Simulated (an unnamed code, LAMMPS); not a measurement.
# Glassy Ca3Al2Si3O12 (120 atoms): from LDA to hybrid functionals

What does exact exchange change in glassy Ca3Al2Si3O12 (120 atoms)?

Method: Kohn-Sham DFT, PBE, PAW (set soft_2), plane waves, in the unnamed code.

**What experiment says.** X-ray diffraction RDF of grossular glass by Okuno and Marumo (1993), peak assigned to Ca-O (as quoted in “Computer modeling of natural silicate melts: what can we learn from ab   initio simulations”, 2009, arxiv:0907.2530): nearest Ca–O distance 2.4 Å.

### Step 1. Set-up

The cell holds 120 atoms: 12 Al, 18 Ca, 72 O and 18 Si. Cell: a = 11.471 Å, b = 11.471 Å, c = 11.471 Å, α = 90.0°, β = 90.0°, γ = 90.0°. 120 atoms (12 Al, 18 Ca, 72 O, 18 Si) placed at random at 2.84 g/cm³, melted at 4500 K for 20 ps at fixed volume with the Morse and Coulomb pair potential with partial charges (Pedone, Malavasi, Menziani, Cormack and Segre, J. Phys. Chem. B 110, 11780 (2006)). Quenched from 4500 K to 300 K at 10 K/ps and fixed volume, held 20 ps at zero pressure.

What the set-up can't give: The quench rate of 10 K/ps is many orders above laboratory rates, so the cell is likely richer in defects and strain than a real sample. The starting topology of bonds comes from the classical model, and needn't be the one that DFT or experiment would give. Sampling is at Γ alone, for a cell whose shortest periodic width is 11 Å.

### Step 2. The classical run that made the cell

A classical potential makes the cell.

This step: classical MD, Morse and Coulomb pair potential with partial charges (Pedone, Malavasi, Menziani, Cormack and Segre, J. Phys. Chem. B 110, 11780 (2006)) (LAMMPS 22 Jul 2025 - Update 4).

Input file in.lmp:

```
# melt-quench of Al12Ca18O72Si18
units metal
atom_style charge
boundary p p p
region box block 0 11.6422 0 11.6422 0 11.6422
create_box 4 box
mass 1 26.9815   # Al
mass 2 40.0780   # Ca
mass 3 15.9990   # O
mass 4 28.0850   # Si
create_atoms 1 random 12 787998 NULL overlap 1.5 maxtry 2000
create_atoms 2 random 18 788005 NULL overlap 1.5 maxtry 2000
create_atoms 3 random 72 788012 NULL overlap 1.5 maxtry 2000
create_atoms 4 random 18 788019 NULL overlap 1.5 maxtry 2000
pair_style hybrid/overlay pedone 5.5 coul/long 8.0
pair_coeff * * coul/long
pair_coeff 1 3 pedone 0.361581 1.900442 2.164818 0.9   # Al-O
pair_coeff 2 3 pedone 0.030211 2.241334 2.923245 5   # Ca-O
pair_coeff 3 3 pedone 0.042395 1.379316 3.618701 22   # O-O
pair_coeff 3 4 pedone 0.340554 2.006700 2.100000 1   # Si-O
set type 1 charge 1.8
set type 2 charge 1.2
set type 3 charge -1.2
set type 4 charge 2.4
kspace_style pppm 1.0e-4
neigh_modify delay 0 every 1 check yes
thermo_style custom step time temp pe press density
thermo_modify norm yes
timestep 0.002
thermo 100
min_style cg
minimize 1e-4 1e-4 200 2000
reset_timestep 0
velocity all create 4500 787999 mom yes dist gaussian
# [... 11 lines left out ...]
fix md all nvt temp 4500 300 0.2
run 210000 post no
unfix md
thermo 3333
fix md all npt temp 300 300 0.2 iso 0 0 2
run 10000 post no
unfix md
write_dump all custom glass.dump id type xs ys zs modify sort id
```

The run is started by

```bash
> lmp -in in.lmp -log none -nocite
```

Numbers of over 12 decimals in the logs are rounded to 6 here.

The log of the run:

```text
LAMMPS (22 Jul 2025 - Update 4)
Created orthogonal box = (0 0 0) to (11.6422 11.6422 11.6422)
Created 12 atoms
Created 18 atoms
Created 72 atoms
Created 18 atoms
PPPM initialization ...
  G vector (1/distance) = 0.37621483
  grid = 12 12 12
  estimated relative force accuracy = 7.2508869e-05
   Step          Time           Temp          PotEng         Press         Density
         0   0              0              0.68356897     959582.79      2.8440164
        99   0.198          0             -13.431756     -18201.113      2.8440164
Minimization stats:
  Stopping criterion = energy tolerance
  Energy initial, next-to-last, final =
     0.683568966988714  -13.4304692165625  -13.4317556838884
  Force two-norm initial, final = 365.87364 2.3252095
  Iterations, force evaluations = 99 132
   Step          Time           Temp          PotEng         Press         Density
         0   0              4500          -13.431756      28651.956      2.8440164
       500   1              2196.9644     -13.162893      15087.468      2.8440164
      1000   2              2461.9879     -13.215558      54825.993      2.8440164
   Step          Time           Temp          PotEng         Press         Density
      1000   2              2461.9879     -13.215558      54825.993      2.8440164
      1666   3.332          4885.2819     -12.748886      135142.87      2.8440164
      3332   6.664          4788.4973     -12.756035      82420.56       2.8440164
      4998   9.996          4456.4697     -12.849241      97821.853      2.8440164
      6664   13.328         4879.7278     -12.79582       77301.111      2.8440164
      8330   16.66          4601.8342     -12.899553      104200.22      2.8440164
      9996   19.992         4931.5541     -12.794451      96307.43       2.8440164
[... 1 line left out ...]
   Step          Time           Temp          PotEng         Press         Density
[... 12 lines left out ...]
   Step          Time           Temp          PotEng         Press         Density
[... 1 line left out ...]
    223311   446.622        284.81927     -13.540415     -4450.3662      2.9371727
    226644   453.288        256.53548     -13.540318      12455.802      3.0147418
    229977   459.954        297.70115     -13.537662      5161.7422      3.0026491
    231000   462            303.94461     -13.538002     -3136.5091      2.9735689
```

### Step 3. Plane-wave single point

This run is the reference for what follows, at a cutoff of 420 eV.

Input file input.yaml:

```yaml
crystal:
  lattice:
    - [11.47061, 0.0, 0.0]
    - [0.0, 11.47061, 0.0]
    - [0.0, 0.0, 11.47061]
  atoms:
    - { symbol: Al, position: [0.75924, 0.9625, 0.86943] }
    - { symbol: Al, position: [0.76269, 0.58882, 0.36953] }
    - { symbol: Al, position: [0.56952, 0.55593, 0.1484] }
    - { symbol: Al, position: [0.38118, 0.30701, 0.40202] }
    - { symbol: Al, position: [0.6619, 0.82221, 0.05576] }
    - { symbol: Al, position: [0.7892, 0.60483, 0.04433] }
    - { symbol: Al, position: [0.31575, 0.54291, 0.93826] }
    - { symbol: Al, position: [0.87798, 0.74942, 0.82268] }
    - { symbol: Al, position: [0.12804, 0.59968, 0.16956] }
    - { symbol: Al, position: [0.66078, 0.67089, 0.81974] }
    - { symbol: Al, position: [0.97698, 0.01344, 0.75747] }
    - { symbol: Al, position: [0.66313, 0.10422, 0.11976] }
    - { symbol: Ca, position: [0.53318, 0.7332, 0.56046] }
    - { symbol: Ca, position: [0.69882, 0.32208, 0.27541] }
    - { symbol: Ca, position: [0.03986, 0.05755, 0.27476] }
    - { symbol: Ca, position: [0.82556, 0.82385, 0.54509] }
    - { symbol: Ca, position: [0.9067, 0.24711, 0.75464] }
    - { symbol: Ca, position: [0.32842, 0.89135, 0.4808] }
    - { symbol: Ca, position: [0.47522, 0.04744, 0.93871] }
    - { symbol: Ca, position: [0.3123, 0.0777, 0.2886] }
    - { symbol: Ca, position: [0.13646, 0.3353, 0.11243] }
    - { symbol: Ca, position: [0.52659, 0.46942, 0.53932] }
    - { symbol: Ca, position: [0.17134, 0.76215, 0.90662] }
    - { symbol: Ca, position: [0.81445, 0.85935, 0.28394] }
    - { symbol: Ca, position: [0.7905, 0.50834, 0.65741] }
    - { symbol: Ca, position: [0.02841, 0.50575, 0.86013] }
    - { symbol: Ca, position: [0.94652, 0.13089, 0.05502] }
    - { symbol: Ca, position: [0.26938, 0.00766, 0.72128] }
    - { symbol: Ca, position: [0.07244, 0.75792, 0.35791] }
    - { symbol: Ca, position: [0.37174, 0.81521, 0.18195] }
    - { symbol: O, position: [0.97766, 0.44784, 0.67085] }
    - { symbol: O, position: [0.45224, 0.23406, 0.2844] }
    - { symbol: O, position: [0.63138, 0.52083, 0.8091] }
    - { symbol: O, position: [0.39859, 0.58728, 0.6256] }
    - { symbol: O, position: [0.51112, 0.84161, 0.00751] }
    - { symbol: O, position: [0.76809, 0.69727, 0.71235] }
    - { symbol: O, position: [0.16825, 0.54086, 0.59192] }
    - { symbol: O, position: [0.24341, 0.5509, 0.79966] }
    - { symbol: O, position: [0.73161, 0.79837, 0.90866] }
    - { symbol: O, position: [0.95942, 0.81425, 0.9496] }
    - { symbol: O, position: [0.75978, 0.21924, 0.1036] }
    - { symbol: O, position: [0.33583, 0.3044, 0.11658] }
    - { symbol: O, position: [0.15977, 0.94736, 0.98001] }
    - { symbol: O, position: [0.69479, 0.98812, 0.02879] }
    - { symbol: O, position: [0.47652, 0.93596, 0.62085] }
    - { symbol: O, position: [0.36266, 0.89184, 0.85276] }
    - { symbol: O, position: [0.18737, 0.92824, 0.33475] }
    - { symbol: O, position: [0.22191, 0.74625, 0.66322] }
    - { symbol: O, position: [0.94801, 0.92942, 0.14875] }
    - { symbol: O, position: [0.77493, 0.45628, 0.07159] }
    - { symbol: O, position: [0.63162, 0.11331, 0.58516] }
    - { symbol: O, position: [0.38177, 0.45779, 0.37504] }
    - { symbol: O, position: [0.52805, 0.17236, 0.09054] }
    - { symbol: O, position: [0.87723, 0.32243, 0.93111] }
    - { symbol: O, position: [0.393, 0.70177, 0.41163] }
    - { symbol: O, position: [0.87362, 0.06024, 0.874] }
    - { symbol: O, position: [0.04355, 0.15034, 0.44431] }
    - { symbol: O, position: [0.13824, 0.12959, 0.10746] }
    - { symbol: O, position: [0.22494, 0.61691, 0.28602] }
    - { symbol: O, position: [0.63864, 0.63459, 0.03847] }
    - { symbol: O, position: [0.66486, 0.58271, 0.26258] }
    - { symbol: O, position: [0.62639, 0.31563, 0.46553] }
    - { symbol: O, position: [0.4451, 0.4572, 0.92678] }
    - { symbol: O, position: [0.97371, 0.29664, 0.23519] }
    - { symbol: O, position: [0.08641, 0.91386, 0.73076] }
    - { symbol: O, position: [0.01852, 0.42969, 0.43856] }
    - { symbol: O, position: [0.24138, 0.09134, 0.54658] }
    - { symbol: O, position: [0.01613, 0.70322, 0.76053] }
    - { symbol: O, position: [0.40216, 0.28374, 0.55789] }
    - { symbol: O, position: [0.83177, 0.45797, 0.34414] }
    - { symbol: O, position: [0.13368, 0.3312, 0.91962] }
    - { symbol: O, position: [0.86864, 0.69134, 0.37476] }
    - { symbol: O, position: [0.08622, 0.14671, 0.79811] }
    - { symbol: O, position: [0.27347, 0.14192, 0.92198] }
    - { symbol: O, position: [0.33552, 0.00386, 0.10162] }
    - { symbol: O, position: [0.46236, 0.9484, 0.34223] }
    - { symbol: O, position: [0.02114, 0.50659, 0.21834] }
    - { symbol: O, position: [0.45263, 0.12732, 0.71848] }
    [... 36 atom lines left out ...]
    - { symbol: Si, position: [0.44699, 0.78944, 0.89628] }
    - { symbol: Si, position: [0.22731, 0.05517, 0.02765] }
    - { symbol: Si, position: [0.59806, 0.9392, 0.32575] }
    - { symbol: Si, position: [0.55469, 0.03044, 0.67219] }
    - { symbol: Si, position: [0.76877, 0.33709, 0.01047] }
    - { symbol: Si, position: [0.16723, 0.19314, 0.49423] }
kpoints:
  mp_grid: { grid: [1, 1, 1] }
hamiltonian:
  xc: pbe
scf:
  occupations: { method: fixed }
output:
  forces: true
  stress: true
  populations: true
  dos:
    method: { smearing: { sigma: 0.08 } }
    de: 0.1
    projected: { site_lists: { Al: [Al], Ca: [Ca], O: [O], Si: [Si] } }
  eigenvalues: true
  write_density: true
  write_potential: true
  volumetric_format: npy
```

The run is started by

```bash
> dft run input.yaml --threads 6 --pin off --max-ram 102400MiB --backend cuda --events-out ev --progress --plain --runs-dir out
```

The log of the run:

```text
Engine: dft, x86_64-unknown-linux-gnu
Pseudopotentials: kind: paw
Pseudopotential: Al, paw, valence charge 3, recommended cutoff 420 eV (normal), Al.paw
Pseudopotential: Ca, paw, valence charge 10, recommended cutoff 420 eV (normal), Ca.paw
Pseudopotential: O, paw, valence charge 6, recommended cutoff 420 eV (normal), O.paw
Pseudopotential: Si, paw, valence charge 4, recommended cutoff 420 eV (normal), Si.paw
Functional definition: PBE
  parameter kappa = 0.804
  parameter beta = 0.066725
  exchange = pbe_x(kappa = kappa, mu = beta*pi^2/3)
  correlation = pbe_c(beta = beta)
device memory: the entry about to start is reckoned to put 4.7 GiB on a device that reports 78.6 GiB free
GPU FFT provider: cuFFT
GPU libraries: cuBLAS 13.8.2, cuFFT 12.4.0, cuSOLVER 12.3.4
Crystal: 120 atoms, lattice volume = 1509.244 Å³
Basis set: ecut = 420 eV, 29423 PW (Γ), exchange–correlation on 160×160×160 points (8 copies of the dense FFT grid, shifted against one another)
Bands: 480, of which v1, the nominal top of the filled ones, is band 360 counted from 1 (359 counted from 0)
Symmetry: 1 space group operations
Space group: P1 (ITA 1), of the structure as read, at distance tolerance 1.1e-4 Å
k-points: 1
Non-local potential: Al, projectors of the file, l = 0: 2, l = 1: 2, l = 2: 1
Non-local potential: Ca, projectors of the file, l = 0: 3, l = 1: 2, l = 2: 2
Non-local potential: O, projectors of the file, l = 0: 2, l = 1: 2, l = 2: 1
Non-local potential: Si, projectors of the file, l = 0: 2, l = 1: 2, l = 2: 2
PAW form: soft (Blöchl's): semilocal exchange-correlation on the pseudo side does not see the compensation charge
PAW one-centre angular grid: Al, 110 points (default); XC on 64 Gauss nodes
PAW one-centre angular grid: Ca, 110 points (default); XC on 64 Gauss nodes
PAW one-centre angular grid: O, 110 points (default); XC on 64 Gauss nodes
PAW one-centre angular grid: Si, 110 points (default); XC on 64 Gauss nodes
Initial density: superposition of atomic densities (neutral atoms: chi_scale 0, normalization atom), corrected by the library's trained network
Initial wavefunctions: pseudopotential atomic-orbital guess
GPU buffer pool allocated for 512000 grid points (all kernels)
GPU transforms: local potential and band sums: pruned to the plane-wave sphere, on 80×80×80
Functional: x = pbe(κ = 0.804, μ = 0.219515), c = pbe(β = 0.066725)
SCF iter   1: F=—  HF=-91610.849585 eV  |F-HF|=—  |Δ(HF+E_count)|=         —  Δρ=2.03e-3  dr2=6.57e-2  ethr=1.77e-3  ⟨swp⟩=7.0  Hψ=2022  notcnv=0  defer=117
preconditioner: auto → Resta (q_TF=auto, 2.412 Å⁻¹)  ε∞=3.4  [insulator: Δε(μ)=3.456 eV  Ē_g=15.997 eV  n_scr=364 (ndim 8)  ℏωp=25.0 eV  f_vac=0.053  ε∞_Penn≈3.4]
SCF iter   2: F=—  HF=-91610.855083 eV  |F-HF|=—  |Δ(HF+E_count)|=   5.50e-3  Δρ=1.03e-3  dr2=1.40e-2  ethr=9.12e-6  ⟨swp⟩=3.0  Hψ=783  notcnv=0  defer=118
SCF iter   3: F=—  HF=-91610.861374 eV  |F-HF|=—  |Δ(HF+E_count)|=   6.29e-3  Δρ=4.38e-4  dr2=3.82e-3  ethr=1.94e-6  ⟨swp⟩=3.0  Hψ=609  notcnv=0  defer=118
SCF iter   4: F=—  HF=-91610.860742 eV  |F-HF|=—  |Δ(HF+E_count)|=   6.32e-4  Δρ=1.28e-4  dr2=2.60e-4  ethr=5.31e-7  ⟨swp⟩=2.0  Hψ=599  notcnv=0  defer=118
SCF iter   5: F=—  HF=-91610.860845 eV  |F-HF|=—  |Δ(HF+E_count)|=   1.03e-4  Δρ=8.28e-5  dr2=8.86e-5  ethr=3.61e-8  ⟨swp⟩=2.0  Hψ=597  notcnv=0  defer=118
SCF iter   6: F=—  HF=-91610.861822 eV  |F-HF|=—  |Δ(HF+E_count)|=   9.77e-4  Δρ=2.38e-5  dr2=7.59e-6  ethr=1.23e-8  ⟨swp⟩=2.0  Hψ=825  notcnv=0  defer=117
SCF iter   7: F=—  HF=-91610.861828 eV  |F-HF|=—  |Δ(HF+E_count)|=   5.41e-6  Δρ=1.31e-5  dr2=2.24e-6  ethr=1.05e-9  ⟨swp⟩=2.0  Hψ=593  notcnv=0  defer=117
SCF iter   8: F=—  HF=-91610.861828 eV  |F-HF|=—  |Δ(HF+E_count)|=   4.98e-7  Δρ=4.45e-6  dr2=3.04e-7  ethr=3.11e-10  ⟨swp⟩=2.0  Hψ=591  notcnv=0  defer=117
SCF iter   9: F=-91610.861828 eV  HF=-91610.861828 eV  |F-HF|=3.73e-9  |Δ(HF+E_count)|=   2.16e-7  Δρ=2.09e-6  dr2=5.91e-8  ethr=1.39e-11  ⟨swp⟩=23.0  Hψ=4614  notcnv=0
SCF 1 converged in 9 iterations: F = -91610.861828 eV  dr2 = 5.91e-8
  greatest PAW one-centre occupation: 0.995 electrons in one spin orbital (limit 2), on the Ca atom at site 23 (counted from 0), in its partial waves of l = 0
SCF converged after 9 iterations
Free energy (F): -91610.861828 eV
Harris-Foulkes:  -91610.861828 eV  (|F-HF|=3.73e-9)
Internal energy: -91610.861828 eV  (E = F + TS)
E sigma→0 (E₀):  -91610.861828 eV
Fermi energy:    5.911155 eV
--- Per-component energies (eV) ---
  E_band       = -3415.770841
  E_kinetic    = 19003.362711
  E_local      = -43290.730659  (includes V_loc(G=0)·N_el)
  E_nonlocal   = 5165.586269
  E_hartree    = 15388.588266
  E_xc         = -9356.344057
  E_vxc        = -11185.354641  (∫ρ·V_xc dr)
  E_paw        = -41727.423391  (= ΣΔE_a)
  E_vpaw       = -3885.996793  (= ΣTr[D̂ρ^β])
  E_aug_tail   = 0.182246  (compensation charges beyond the density's cutoff)
  E_ewald      = -36794.083214
  E_smearing   = -0.000000  (= −TS)
  E_closure    = -0.000000  (closes the sum)
  Σ components = -91610.861828   (vs F -91610.861828, Δ=0.00e0)
--- Forces (eV/Å), atoms counted from 1 ---
  atom   1  Al    -0.24685994    -1.64751458    -0.60872807
  atom   2  Al    -1.01896983     0.43977442     0.57209956
  atom   3  Al    -0.86135180    -0.82504361     1.99448820
  atom   4  Al     0.37021140     0.16962171    -0.03522356
  atom   5  Al    -0.45337306    -0.32172838     0.33258266
  atom   6  Al    -0.37117041    -0.91264517     0.19318091
  atom   7  Al     0.36661079    -1.64507269     0.11268893
  atom   8  Al    -0.24179121     0.38010202     1.21287068
  atom   9  Al     0.34461393    -1.16872630    -0.40986696
  atom  10  Al     0.48650897     0.76444151     1.51069418
  atom  11  Al    -1.76727805     0.14257555     0.38728796
  atom  12  Al    -1.03160008    -0.53688332     0.89127316
  atom  13  Ca     0.38008419     0.23167611    -0.05413018
  atom  14  Ca     0.00116102     0.53715813     0.87678866
[...]
atom 119  Si    -1.71720245    -1.63448028    -0.77522860
  atom 120  Si    -0.16262309     2.22109317     1.33302485
  max |Σ_I F_I| component: 9.20e-5 eV/Å
--- Stress (GPa, compression-positive) ---
        6.694274       0.605935       1.763846
        0.605936       4.213333       1.799891
        1.763843       1.799894       6.865417
  P = ⅓ Tr σ = 5.9243 GPa (59.243 kbar)
--- Band table (eV) ---
  k-point 0: bands = ["-34.1079", "-33.9120", "-33.7166", "-33.5477", [... 464 levels ...], "13.9779", "14.0113", "14.0706", "14.0851", "14.1279", "14.1529", "14.1627", "14.1948", "14.2102", "14.2895", "14.3136", "14.3493"]
--- Löwdin populations: 120 sites ---
  site symbol       q [e]
     0     Al      1.7263
     1     Al      1.8201
     2     Al      1.6935
[...]
119     Si      2.3066
  spilling = 0.013561 (of n_electrons = 720.000000)
```

It took 3.9 s on 1 × NVIDIA H100 80GB HBM3 with 6 threads of AMD EPYC 7R13 (Zen 3), shared host; peak memory 1.2 GiB.

That memory is the host's; the program planned up to 4.7 GiB on the GPU.

The run gave:

- free energy: -91610.8618 eV
- free energy per atom: -763.4238 eV/atom
- SCF cycles: 9
- pressure: 5.924 GPa
- r.m.s. force component: 1.269 eV/Å
- longest force: 5.681 eV/Å
- Fermi energy: 5.911 eV
- gap (highest filled to lowest empty level): 3.469 eV
- spilling of the projection: 0.01356

The r.m.s. force component of 1.3 eV/Å and the pressure of 5.9 GPa set the scale for the differences below.

(Continued in part 2 of 4.)

[Logs are printed without paths, hosts, clocks, repeated set-up lines and the standing remarks that a program may print on its own settings, such as how far it seeks lower states.]

[Hosts, paths, dates, database ids (printed as entryN), source tags and the programs' standing remarks are cut or masked in the printed files.]
